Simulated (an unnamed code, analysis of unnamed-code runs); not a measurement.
# V_O (site 2) (0) in a 128-atom cell of TiAl2O5 (Cmcm), part 2 of 2

How does the lattice of TiAl2O5 (Cmcm) respond to V_O (site 2) at charge 0, and which states lie at the filling edge? The model is a cell of 128 host atoms with 1 O taken out.

unnamed code; plane-wave PAW DFT, PBEsol; relaxation and single points of a defect supercell.

So far: The structure; Relaxing the atoms, PBEsol.

### 3. Levels and charges at this geometry

Level of this step: plane-wave PAW DFT, PBEsol; single point of a neutral defect supercell on the structure relaxed with PBEsol (unnamed code).

This run also reports how far each state near the gap is spread.

q0.point/input.yaml reads:

```yaml
crystal:
  checkpoint: "../q0.relax_smeared.run"
  host: checkpoint
basis:
  ecutwfc: 420
  xc_grid: 2
hamiltonian:
  xc: pbesol
kpoints:
  mp_grid: { grid: [1, 1, 1] }
scf:
  occupations: { method: fermi_dirac, width: 0.01 }
  max_iter: 100
output:
  forces: true
  eigenvalues: true
  charged_corrections:
    epsilon: [4.04, 4.01, 4.42]
    static_epsilon: [10.47, 9.5, 23.16]
    defect_position: [0.546912, 0.687649, 0.433257]
  eigenstates: { localisation: true }
  populations: true
  band_densities: [{ bands: [v1, v1] }, { bands: [c1, c1] }]
  write_density: true
  write_potential: true
  volumetric_format: npy
checkpoint:
  read: "../q0.relax_smeared.run"
  write: "../q0.point.run"
  compress: false
  write_wavefunctions: false
  write_every: 100000
```

Launch:

```
$ dft run input.yaml --threads 4 --pin off --max-ram 7536MiB --backend cpu --events-out ev --progress --plain --runs-dir out
```

Numbers of over 12 decimals in the logs are rounded to 6 here.

The program printed:

```text
[...]
crystal.checkpoint: the structure is that of <dir>, a `relax` run, at its step 7: its result, under pbesol at a charge of 0 e; 127 atoms read, 0 with a starting moment; crystal.structure_sha256 for this input is
[...]
Crystal: 127 atoms, lattice volume = 1300.971 Å³
Basis set: ecut = 420 eV, 25385 PW (Γ), exchange–correlation on 200×144×144 points (8 copies of the dense FFT grid, shifted against one another)
Bands: 508, of which v1, the nominal top of the filled ones, is band 381 counted from 1 (380 counted from 0)
Symmetry: 1 space group operations
[...]
k-points: 1
[...]
SCF iter   1: F=—  HF=-100861.062249 eV  |F-HF|=—  |Δ(HF+E_count)|=         —  Δρ=1.75e-6  dr2=3.28e-8  ethr=1.36e-11  ⟨swp⟩=4.0  Hψ=1260  notcnv=0
[...]
SCF iter   2: F=-100861.062249 eV  HF=-100861.062249 eV  |F-HF|=4.66e-9  |Δ(HF+E_count)|=   5.92e-9  Δρ=1.01e-6  dr2=1.36e-8  ethr=4.30e-12  ⟨swp⟩=8.0  Hψ=2463  notcnv=0
SCF 1 converged in 2 iterations: F = -100861.062249 eV  dr2 = 1.36e-8
[...]
SCF converged after 2 iterations
Free energy (F): -100861.062249 eV
[...]
Internal energy: -100861.062249 eV  (E = F + TS)
E sigma→0 (E₀):  -100861.062249 eV
Fermi energy:    9.495288 eV
[...]
--- Forces (eV/Å), atoms counted from 1 ---
  atom   1  Ti     0.00330148    -0.00090274    -0.00100693
  atom   2  Ti    -0.00274274    -0.00071585     0.00037582
  [... 51 atoms left out ...]
  atom  54  Al    -0.00287179    -0.00342524    -0.00583258
  [... 2 atoms left out ...]
  atom  57  O     -0.00082538     0.00163582     0.00202768
  [... 3 atoms left out ...]
  atom  61  O      0.00329100     0.00048756    -0.00464166
  [... 19 atoms left out ...]
  atom  81  Ti     0.00882806     0.00573740     0.00368941
  [... 3 atoms left out ...]
  atom  85  Al    -0.00210910    -0.00343482    -0.00045215
  atom  86  Al     0.00166911     0.00453284    -0.00056892
  [... 2 atoms left out ...]
  atom  89  O      0.00106479    -0.00191005     0.00017492
  [... 2 atoms left out ...]
  atom  92  O     -0.00008723    -0.00138222     0.00281308
  [... 1 atom left out ...]
  atom  94  O     -0.00720456    -0.00301560    -0.00187286
  atom  95  O      0.00102598     0.00135184    -0.00020270
  [... 32 atoms left out ...]
  max |Σ_I F_I| component: 8.08e-5 eV/Å
--- Band table (eV) ---
[...]
--- Löwdin populations: 127 sites ---
  site symbol       q [e]
     0     Ti     10.5747
     1     Ti     10.5748
  [... 51 atoms left out ...]
    53     Al      2.0013
  [... 2 atoms left out ...]
    56      O      6.7896
  [... 3 atoms left out ...]
    60      O      6.6516
  [... 19 atoms left out ...]
    80     Ti     10.6770
  [... 3 atoms left out ...]
    84     Al      1.8611
    85     Al      2.0085
  [... 2 atoms left out ...]
    88      O      6.7893
  [... 2 atoms left out ...]
    91      O      6.6508
  [... 1 atom left out ...]
    93      O      6.6809
    94      O      6.6655
  [... 32 atoms left out ...]
  spilling = 0.006268 (of n_electrons = 762.000000)
--- Band densities, each state counted as filled ---
  window                                       electrons  max residual (eV)  cut levels
  bands: [v1, v1]                               2.000000             1.3e-9           0
  bands: [c1, c1]                               2.000000             7.3e-6           0
```

The job ended after 15 s (4 threads of Intel Xeon Platinum 8259CL at 2.50GHz (Skylake/Cascade Lake), shared host; peak memory 2.3 GiB; 52 s of CPU time).

States next to the filling edge at the first k-point, on the run's own zero (eigenstates.tsv). The participation number counts the atoms that a state is spread over, of 127; bands count from 0.

```
spin  band  energy (eV)  occupation  participation  largest share on  share
both   375        6.395        2.00           57.0               O76   0.04
both   376        6.405        2.00           55.7              O123   0.03
both   377        6.489        2.00           40.9               O75   0.04
both   378        6.507        2.00           40.5              O110   0.04
both   379        6.744        2.00           72.1               O27   0.02
both   380        9.185        2.00           12.0              Ti81   0.15
both   381        9.806        0.00           24.6               Ti2   0.06
both   382       10.022        0.00           24.5              Ti17   0.09
both   383       10.030        0.00           26.0              Ti66   0.07
both   384       10.035        0.00           25.2              Ti18   0.07
both   385       10.063        0.00           26.5              Ti18   0.07
```

Under PBEsol at the zone centre alone, the highest filled state is spread over 12 of 127 atoms, and the lowest empty one, 0.62 eV above it, is spread over 25 of 127 atoms.

Löwdin populations of the atoms near the centre, and their excess over far atoms of the same element, which can also hold differences between inequivalent host sites (the log counts sites from 0):

```
atom  distance from the centre (Å)  electrons  excess
Al54                          1.82      2.001   0.222
Al86                          1.83      2.008   0.229
Al85                          2.07      1.861   0.082
Ti81                          2.12     10.677   0.102
 O57                          2.45      6.790   0.072
 O89                          2.46      6.789   0.071
 O94                          2.52      6.681  -0.037
 O61                          2.52      6.652  -0.066
```

Smooth density of the highest filled band in the ac plane at fractional y = 0.688, through the centre, with atoms of Ti and Al and O within 0.45 Å of it.

Values in Å⁻³, 13 rows by 16 columns, each cell a mean:
```
0.00 0.00 0.00 0.00 0.00 0.00 0.00 0.00 0.00 0.00 0.00 0.00 0.00 0.00 0.00 0.00
0.00 0.00 0.00 0.00 0.00 0.00 0.00 0.00 0.00 0.00 0.00 0.00 0.00 0.00 0.00 0.00
0.00 0.00 0.00 0.00 0.00 0.00 0.02 0.00 0.00 0.00 0.01 0.01 0.00 0.00 0.00 0.00
0.00 0.00 0.00 0.00 0.00 0.00 0.01 0.01 0.00 0.00 0.02 0.00 0.00 0.00 0.00 0.00
0.00 0.00 0.00 0.00 0.00 0.00 0.00 0.00 0.00 0.00 0.01 0.00 0.00 0.00 0.00 0.00
0.00 0.00 0.00 0.00 0.00 0.00 0.00 0.01 0.03 0.02 0.00 0.00 0.00 0.00 0.00 0.00
0.00 0.00 0.00 0.00 0.00 0.00 0.00 0.04 0.10 0.09 0.02 0.00 0.00 0.00 0.00 0.00
0.00 0.00 0.00 0.00 0.00 0.00 0.00 0.06 0.14 0.13 0.04 0.00 0.00 0.00 0.00 0.00
0.00 0.00 0.00 0.00 0.00 0.00 0.01 0.02 0.08 0.07 0.01 0.00 0.00 0.00 0.00 0.00
0.00 0.00 0.00 0.00 0.00 0.00 0.02 0.01 0.01 0.01 0.02 0.01 0.00 0.00 0.00 0.00
0.00 0.00 0.00 0.00 0.00 0.00 0.00 0.00 0.00 0.00 0.00 0.00 0.00 0.00 0.00 0.00
0.00 0.00 0.00 0.00 0.00 0.00 0.00 0.00 0.00 0.00 0.00 0.00 0.00 0.00 0.00 0.00
0.00 0.00 0.00 0.00 0.00 0.00 0.00 0.00 0.00 0.00 0.00 0.00 0.00 0.00 0.00 0.00
```
Columns run along a (14.4 Å), rows up along c (9.6 Å). Atoms in or near the plane, at fractional coordinates: Ti at (0.17, 0.75), Al at (0.16, 0.06), Al at (0.16, 0.44), O at (0.05, 0.07), O at (0.05, 0.43), O at (0.18, 0.25), Ti at (0.42, 0.75), Al at (0.41, 0.44), O at (0.30, 0.07), O at (0.30, 0.43), O at (0.43, 0.25), Ti at (0.67, 0.75), Al at (0.66, 0.06), Al at (0.66, 0.44) and more.

Smooth density of the lowest empty band in the ac plane at fractional y = 0.688, through the centre, with atoms of Ti and Al and O within 0.45 Å of it.

Values in units of 1e-2 Å⁻³, 13 rows by 16 columns, each cell a mean:
```
0.0 0.0 0.0 0.0 0.0 0.0 0.0 0.0 0.0 0.0 0.0 0.0 0.0 0.0 0.0 0.0
0.1 0.2 0.3 0.4 0.1 0.1 0.2 0.4 0.1 0.1 0.3 0.2 0.0 0.1 0.3 0.4
0.1 0.5 6.1 4.7 0.1 0.3 4.0 4.1 0.1 0.4 4.7 2.9 0.1 0.4 5.8 4.6
0.1 0.3 7.2 5.4 0.1 0.3 5.7 3.6 0.1 0.2 4.9 4.0 0.1 0.3 7.2 5.0
0.1 0.3 0.7 0.9 0.1 0.2 0.7 0.5 0.1 0.2 0.4 0.8 0.1 0.3 0.8 0.8
0.0 0.0 0.0 0.0 0.0 0.0 0.0 0.0 0.0 0.0 0.0 0.0 0.0 0.0 0.0 0.0
0.0 0.0 0.0 0.0 0.0 0.0 0.0 0.0 0.0 0.0 0.0 0.0 0.0 0.0 0.0 0.0
0.1 0.1 0.0 0.0 0.0 0.0 0.0 0.0 0.0 0.0 0.0 0.0 0.0 0.0 0.0 0.0
0.0 0.0 0.0 0.0 0.0 0.0 0.0 0.0 0.0 0.0 0.0 0.0 0.0 0.0 0.0 0.0
0.0 0.0 0.0 0.0 0.0 0.0 0.0 0.0 0.0 0.0 0.0 0.0 0.0 0.0 0.0 0.0
0.0 0.0 0.0 0.0 0.0 0.0 0.0 0.0 0.0 0.0 0.0 0.0 0.0 0.0 0.0 0.0
0.0 0.0 0.0 0.0 0.0 0.0 0.0 0.0 0.0 0.0 0.0 0.0 0.0 0.0 0.0 0.0
0.1 0.1 0.0 0.0 0.1 0.1 0.0 0.0 0.0 0.0 0.0 0.0 0.1 0.1 0.0 0.0
```
Columns run along a (14.4 Å), rows up along c (9.6 Å). Atoms in or near the plane, at fractional coordinates: Ti at (0.17, 0.75), Al at (0.16, 0.06), Al at (0.16, 0.44), O at (0.05, 0.07), O at (0.05, 0.43), O at (0.18, 0.25), Ti at (0.42, 0.75), Al at (0.41, 0.44), O at (0.30, 0.07), O at (0.30, 0.43), O at (0.43, 0.25), Ti at (0.67, 0.75), Al at (0.66, 0.06), Al at (0.66, 0.44) and more.

Valence density in the ac plane at fractional y = 0.688, through the centre, with atoms of Ti and Al and O within 0.45 Å of it. It is the smooth field of the valence electrons, not physical close to the nuclei.

Values in e/Å³, 13 rows by 16 columns, each cell a mean:
```
0.2 0.2 0.2 0.2 0.2 0.2 0.2 0.2 0.2 0.2 0.2 0.2 0.2 0.2 0.2 0.2
0.1 0.1 0.2 0.2 0.1 0.1 0.3 0.2 0.1 0.1 0.3 0.2 0.1 0.1 0.3 0.2
0.5 0.4 3.7 2.3 0.5 0.4 3.7 2.3 0.4 0.4 3.8 2.2 0.5 0.4 3.7 2.2
0.6 0.6 5.1 3.3 0.6 0.6 5.1 3.3 0.5 0.5 5.2 3.1 0.6 0.6 5.2 3.2
0.1 0.1 0.4 0.3 0.1 0.1 0.4 0.3 0.1 0.1 0.4 0.3 0.1 0.1 0.4 0.3
0.1 0.1 0.2 0.2 0.1 0.1 0.2 0.2 0.1 0.1 0.2 0.2 0.1 0.1 0.2 0.2
2.0 1.3 0.2 0.2 2.0 1.3 0.2 0.2 0.1 0.2 0.2 0.3 2.1 1.3 0.2 0.2
3.8 2.4 0.2 0.3 3.7 2.4 0.2 0.2 0.2 0.2 0.1 0.3 3.8 2.3 0.2 0.3
0.5 0.4 0.5 0.4 0.5 0.4 0.5 0.4 0.1 0.2 0.5 0.4 0.5 0.4 0.5 0.4
0.1 0.2 1.9 1.2 0.1 0.2 2.1 1.4 0.1 0.2 2.1 1.2 0.1 0.2 1.9 1.2
0.3 0.3 0.8 0.5 0.3 0.3 0.7 0.5 0.3 0.3 0.8 0.5 0.3 0.3 0.7 0.5
2.9 1.8 0.2 0.3 2.9 1.9 0.2 0.3 2.9 1.8 0.2 0.3 3.0 1.8 0.2 0.3
3.0 1.9 0.2 0.3 2.9 1.9 0.2 0.3 2.9 1.8 0.2 0.3 2.9 1.8 0.2 0.3
```
Columns run along a (14.4 Å), rows up along c (9.6 Å). Atoms in or near the plane, at fractional coordinates: Ti at (0.17, 0.75), Al at (0.16, 0.06), Al at (0.16, 0.44), O at (0.05, 0.07), O at (0.05, 0.43), O at (0.18, 0.25), Ti at (0.42, 0.75), Al at (0.41, 0.44), O at (0.30, 0.07), O at (0.30, 0.43), O at (0.43, 0.25), Ti at (0.67, 0.75), Al at (0.66, 0.06), Al at (0.66, 0.44) and more.

From the caveats of place-levels on the PBEsol run of this state at the zone centre alone, each cut to its opening words:

- charge 0: its only k-point is the zone centre, where a defect's energies can be off by tenths of an eV or more

### 4. Summary of results

```json
{
  "charge": "0",
  "total moment": "none, the run has no spin polarisation",
  "energy gained in the first finished relaxation of this state as set up": "1.18 eV, from the randomly displaced start",
  "largest displacement from the ideal sites": "0.08 Å",
  "atoms nearest to the centre": "Al 1.82, Al 1.83, Al 2.07, Ti 2.12, O 2.45, O 2.46 Å",
  "highest filled state at the first k-point": "spread over 12 of 127 atoms",
  "lowest empty state at the first k-point": "0.62 eV above it, spread over 25 of 127 atoms"
}
```

At charge 0 the cell relaxes by 1.18 eV from its start (a figure that depends in part on that start) in its first finished relaxation; after the last one (PBEsol) atoms stand up to 0.08 Å from the ideal sites; at the first k-point the highest filled state is spread over 12 of 127 atoms and the lowest empty one lies 0.62 eV above it. place-levels (PBEsol) holds charge 0 at 0 μB (lowest) and 2 μB (0.18 eV over the lowest), and puts (+1/0) at 2.75 eV above the valence top, with a gap of 3.02 eV. The energy fell by 1.176 eV from the randomly displaced start; against the sites as typed, Al85 ends farthest off, by 0.08 Å, once the mean shift is taken out. What this leaves open: sampling at the zone centre alone can move energies of charged and open-shell states by tenths of an eV or more in cells of this size; PBEsol makes the gap too small and tends to spread out bound carriers.

[Logs are printed without paths, hosts, clocks, repeated set-up lines and the standing remarks that a program may print on its own settings, such as how far it seeks lower states.]

[Hosts, paths, dates, database ids (printed as entryN), source tags and the programs' standing remarks are cut or masked in the printed files.]

[A defect's name tells the site on which it was built; relaxed atoms can leave that site.]

[For some hosts the program warned that the k-mesh of the response run may be too coarse for force constants and the static dielectric constant; such warnings are not shown here.]
